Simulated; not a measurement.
# SrTe (Pm-3m): converging a phonon calculation, part 4 of 4

Wanted: convergence of the phonons of SrTe (Pm-3m) against cost.

DFT LDA, scalar-relativistic, plane waves, PAW.

So far, highest frequency on the path or at a solved wavevector (cm⁻¹): 153 in steps 3, 4, 9 and 11. The relaxed cell has a = 3.965 Å (conventional setting).

In doubt: the program warns that the response may not be converged on this k-mesh, which bears on dielectric and field responses.

## 15. Another cutoff, cutoff 290 eV, q mesh 2×2×2

The cutoff is set to 290 eV on a small fixed q mesh.

File input.yaml:

```yaml
crystal:
  lattice:
    - [3.9650091002, 0.0, 0.0]
    - [0.0, 3.9650091002, 0.0]
    - [0.0, 0.0, 3.9650091002]
  atoms:
    - { symbol: Sr, position: [0.0, 0.0, 0.0] }
    - { symbol: Te, position: [0.5, 0.5, 0.5] }
kpoints:
  mp_grid: { grid: [12, 12, 12] }
hamiltonian:
  xc: lda
scf:
  occupations: { method: gaussian, width: 0.01 }
output:
  eigenvalues: true
phonons:
  method: dfpt
  qmesh: [2, 2, 2]
  temperatures: { t_max: 1000, t_step: 50 }
  qpath:
    path:
      - [[0.0, 0.0, 0.0], [0.0, 0.5, 0.0], [0.5, 0.5, 0.0], [0.0, 0.0, 0.0], [0.5, 0.5, 0.5], [0.0, 0.5, 0.0]]
      - [[0.5, 0.5, 0.5], [0.5, 0.5, 0.0]]
    npoints: 10
basis:
  ecutwfc: 290
```

Command:

```sh
> dft run input.yaml --threads 4 --pin off --max-ram 7168MiB --backend cpu --events-out ev --progress --plain --runs-dir out
```

Numbers of over 12 decimals in the logs are rounded to 6 here.

Output:

```text
[...]
Crystal: 2 atoms, lattice volume = 62.335 Å³
Basis set: ecut = 290 eV, 739 PW (Γ), exchange–correlation on 48×48×48 points (8 copies of the dense FFT grid, shifted against one another)
Bands: 17, of which v1, the nominal top of the filled ones, is band 13 counted from 1 (12 counted from 0)
Symmetry: 48 space group operations
k-points: 84 of 1728
[...]
SCF iter   1: F=—  HF=-10274.564626 eV  |F-HF|=—  |Δ(HF+E_count)|=         —  Δρ=5.48e-3  dr2=6.02e-3  ethr=1.77e-3  ⟨swp⟩=8.7  Hψ=8492  notcnv=0
[...]
SCF iter   8: F=-10274.562454 eV  HF=-10274.562454 eV  |F-HF|=3.64e-12  |Δ(HF+E_count)|=  2.31e-10  Δρ=9.81e-8  dr2=7.61e-12  ethr=1.00e-12  ⟨swp⟩=5.0  Hψ=7598  notcnv=0
SCF 1 converged in 8 iterations: F = -10274.562454 eV  dr2 = 7.61e-12
[...]
SCF iter   5: F=-10274.562454 eV  HF=-10274.562454 eV  |F-HF|=1.46e-11  |Δ(HF+E_count)|=  1.09e-11  Δρ=1.59e-7  dr2=9.99e-12  ethr=1.00e-12  ⟨swp⟩=2.2  Hψ=2880  notcnv=0
SCF 2 converged in 5 iterations: F = -10274.562454 eV  dr2 = 9.99e-12
k-points: 196 of 1728 (irreducible under 8 space group operations, time reversal used)
[...]
SCF iter   4: F=-10274.562454 eV  HF=-10274.562454 eV  |F-HF|=6.55e-11  |Δ(HF+E_count)|=  1.35e-10  Δρ=3.93e-7  dr2=4.22e-11  ethr=1.00e-12  ⟨swp⟩=6.3  Hψ=13177  notcnv=0
SCF 3 converged in 4 iterations: F = -10274.562454 eV  dr2 = 4.22e-11
[...]
k-points: 405 of 4096 (irreducible under 8 space group operations, time reversal used)
[...]
SCF iter   5: F=-10274.562752 eV  HF=-10274.562752 eV  |F-HF|=6.37e-11  |Δ(HF+E_count)|=  2.55e-11  Δρ=3.27e-7  dr2=3.43e-11  ethr=1.00e-12  ⟨swp⟩=7.2  Hψ=27832  notcnv=0
SCF 4 converged in 5 iterations: F = -10274.562752 eV  dr2 = 3.43e-11
[...]
SCF converged after 8 iterations
Free energy (F): -10274.562454 eV
[...]
Internal energy: -10274.562454 eV  (E = F + TS)
E sigma→0 (E₀):  -10274.562454 eV
Fermi energy:    9.730175 eV
[...]
--- Band table (eV; the first three rows and the last of 84) ---
  k-point 0: bands = [... 9 lower, -1.9284, 8.8516, 8.8516, 8.8516, 10.1889, 10.1889, 11.5612, 14.3676]
  k-point 1: bands = [... 9 lower, -1.8784, 8.2569, 8.8301, 8.8301, 10.2373, 10.5497, 11.9663, 14.3897]
  k-point 2: bands = [... 9 lower, -1.7377, 7.2762, 8.7702, 8.7702, 10.3751, 11.0963, 12.8771, 14.4527]
  k-point 83: bands = [... 9 lower, -0.3197, 5.9358, 5.9358, 5.9358, 13.0497, 13.0497, 13.0497, 16.1901]
[...]
ASR residual: 1.123e-4 → 0.000e0 eV/Å²; symmetrization residual: 1.094e-5 eV/Å²
  ASR residual per site (eV/Å²): 3.39e-5 1.12e-4
  Γ frequencies (cm⁻¹): 0.00 0.00 0.00 85.12 85.12 85.12
[...]
ε∞ (high-frequency dielectric tensor):
        8.726181     0.000000    -0.000000
       -0.000000     8.726181     0.000000
        0.000000     0.000000     8.726181
[...]
Born effective charges Z* (e; rows j = field, columns β = displacement):
    site 0:
         2.88796    0.00000    0.00000
        -0.00000    2.88796    0.00000
        -0.00000    0.00000    2.88796
    site 1:
        -2.88796   -0.00000   -0.00000
         0.00000   -2.88796    0.00000
         0.00000    0.00000   -2.88796
  Z* charge neutrality: 3.129e-5 e pre-enforcement
[...]
optical modes at Γ without the LO–TO term, one row a degenerate level:
      ω (cm⁻¹)  modes    IR ((D/Å)²/amu)
         85.12      3            11.1121
  optical modes at Γ + LO–TO along q̂ = [1.0000, 0.0000, 0.0000]:
      ω (cm⁻¹)  modes    IR ((D/Å)²/amu)
         85.12      2             7.4081
        147.55      1             3.7040
  optical modes at Γ + LO–TO along q̂ = [0.0000, 1.0000, 0.0000]:
      ω (cm⁻¹)  modes    IR ((D/Å)²/amu)
         85.12      2             7.4081
        147.55      1             3.7040
  optical modes at Γ + LO–TO along q̂ = [0.0000, 0.0000, 1.0000]:
      ω (cm⁻¹)  modes    IR ((D/Å)²/amu)
         85.12      2             7.4081
        147.55      1             3.7040
--- Phonons (arbitrary-q DFPT): 4 irreducible q on the 2×2×2 mesh ---
[...]
interpolated dispersion: 63 rows × 6 modes
[...]
```

It took 85 s on 4 threads of Arm Neoverse V1, shared host; peak memory 1.1 GiB.

The run finished; it serves as a test, and its numbers are not taken as the result.

## 16. Another cutoff, cutoff 360 eV, q mesh 2×2×2

The cutoff is set to 360 eV on a small fixed q mesh.

Changes to input.yaml since step 15:

```diff
@@ -26,2 +26,2 @@
 basis:
-  ecutwfc: 290
+  ecutwfc: 360
```

Output:

```text
[...]
Crystal: 2 atoms, lattice volume = 62.335 Å³
Basis set: ecut = 360 eV, 949 PW (Γ), exchange–correlation on 50×50×50 points (8 copies of the dense FFT grid, shifted against one another)
Bands: 17, of which v1, the nominal top of the filled ones, is band 13 counted from 1 (12 counted from 0)
Symmetry: 48 space group operations
k-points: 84 of 1728
[...]
optical modes at Γ + LO–TO along q̂ = [0.0000, 1.0000, 0.0000]:
      ω (cm⁻¹)  modes    IR ((D/Å)²/amu)
         83.96      2             7.4199
        146.96      1             3.7099
  optical modes at Γ + LO–TO along q̂ = [0.0000, 0.0000, 1.0000]:
      ω (cm⁻¹)  modes    IR ((D/Å)²/amu)
         83.96      2             7.4199
        146.96      1             3.7099
--- Phonons (arbitrary-q DFPT): 4 irreducible q on the 2×2×2 mesh ---
[...]
interpolated dispersion: 63 rows × 6 modes
[...]
[key lines of the parts left out:]
SCF converged after 8 iterations
Free energy (F): -10274.661389 eV
Fermi energy:    9.729438 eV
```

Wall time 1.9 min (4 threads); peak memory 1.4 GiB; 7.5 min of CPU time.

The highest optical mode at the zone centre (no LO-TO term) is 84.0 cm⁻¹, +0.0 cm⁻¹ against the base run.

## 17. Another cutoff, cutoff 550 eV, q mesh 2×2×2

The cutoff is set to 550 eV on a small fixed q mesh.

Changes to input.yaml since step 16:

```diff
@@ -26,2 +26,2 @@
 basis:
-  ecutwfc: 360
+  ecutwfc: 550
```

Output:

```text
[...]
Crystal: 2 atoms, lattice volume = 62.335 Å³
Basis set: ecut = 550 eV, 1839 PW (Γ), exchange–correlation on 64×64×64 points (8 copies of the dense FFT grid, shifted against one another)
Bands: 17, of which v1, the nominal top of the filled ones, is band 13 counted from 1 (12 counted from 0)
Symmetry: 48 space group operations
k-points: 84 of 1728
[...]
optical modes at Γ + LO–TO along q̂ = [0.0000, 1.0000, 0.0000]:
      ω (cm⁻¹)  modes    IR ((D/Å)²/amu)
         83.95      2             7.4199
        146.95      1             3.7099
  optical modes at Γ + LO–TO along q̂ = [0.0000, 0.0000, 1.0000]:
      ω (cm⁻¹)  modes    IR ((D/Å)²/amu)
         83.95      2             7.4199
        146.95      1             3.7099
--- Phonons (arbitrary-q DFPT): 4 irreducible q on the 2×2×2 mesh ---
[...]
interpolated dispersion: 63 rows × 6 modes
[...]
[key lines of the parts left out:]
SCF converged after 9 iterations
Free energy (F): -10274.664168 eV
Fermi energy:    9.729069 eV
```

Elapsed: 3 min, on 4 threads; peak memory 2.2 GiB.

The highest optical mode at the zone centre (no LO-TO term) is 84.0 cm⁻¹, +0.0 cm⁻¹ against the base run.

## 18. What came out

```
highest optical mode at the zone centre (no LO-TO term), k-mesh 4×4×4    : 72.4 cm⁻¹
highest optical mode at the zone centre (no LO-TO term), k-mesh 6×6×6    : 81.4 cm⁻¹
highest optical mode at the zone centre (no LO-TO term), k-mesh 8×8×8    : 83.2 cm⁻¹
highest optical mode at the zone centre (no LO-TO term), k-mesh 12×12×12 : 84.0 cm⁻¹
highest optical mode at the zone centre (no LO-TO term), k-mesh 18×18×18 : 84.1 cm⁻¹
highest optical mode at the zone centre (no LO-TO term), cutoff 170 eV   : 105 cm⁻¹
highest optical mode at the zone centre (no LO-TO term), cutoff 230 eV   : 78.4 cm⁻¹
highest optical mode at the zone centre (no LO-TO term), cutoff 290 eV   : 85.1 cm⁻¹
highest optical mode at the zone centre (no LO-TO term), cutoff 360 eV   : 84.0 cm⁻¹
highest optical mode at the zone centre (no LO-TO term), cutoff 550 eV   : 84.0 cm⁻¹
```

**Reading.** The base run has imaginary modes (down to 58i cm⁻¹), and the series also tests whether they stay. Over the whole q mesh series, coarse runs included, the lowest frequency on the path runs from -58.5 to -38.6 cm⁻¹; the two finest runs still differ by up to 19.9 cm⁻¹, so convergence is not shown. Over the whole k mesh series, coarse runs included, the lowest mode on the q mesh (acoustic modes at Γ apart) runs from -156.7 to -56.6 cm⁻¹; the two finest runs still differ by up to 1.9 cm⁻¹ in a solved mode, so convergence is not shown. Over the whole cutoff series, coarse runs included, the lowest mode on the q mesh (acoustic modes at Γ apart) runs from -97.7 to -57.5 cm⁻¹; from 290 eV on all solved modes stay within 1.5 cm⁻¹ of the finest run (550 eV), against a tolerance of 1.5. All runs share the cell relaxed at the base settings, which is not exactly at rest under another k mesh or cutoff. In at least one run the field response is not settled by the k meshes in reach, so its dielectric tensor, Born charges and longitudinal modes are rough. Spin-orbit coupling is left out, which can matter for the heavy elements here. A phonon run warned that its eigensolver left some bands unconverged in a pass. These are harmonic frequencies at zero temperature: anharmonic shifts, linewidths and thermal expansion are left out.

[Logs are printed without paths, hosts, clocks, repeated set-up lines and the standing remarks that a program may print on its own settings, such as how far it seeks lower states.]

[Hosts, paths, dates, database ids (printed as entryN), source tags and the programs' standing remarks are cut or masked in the printed files.]
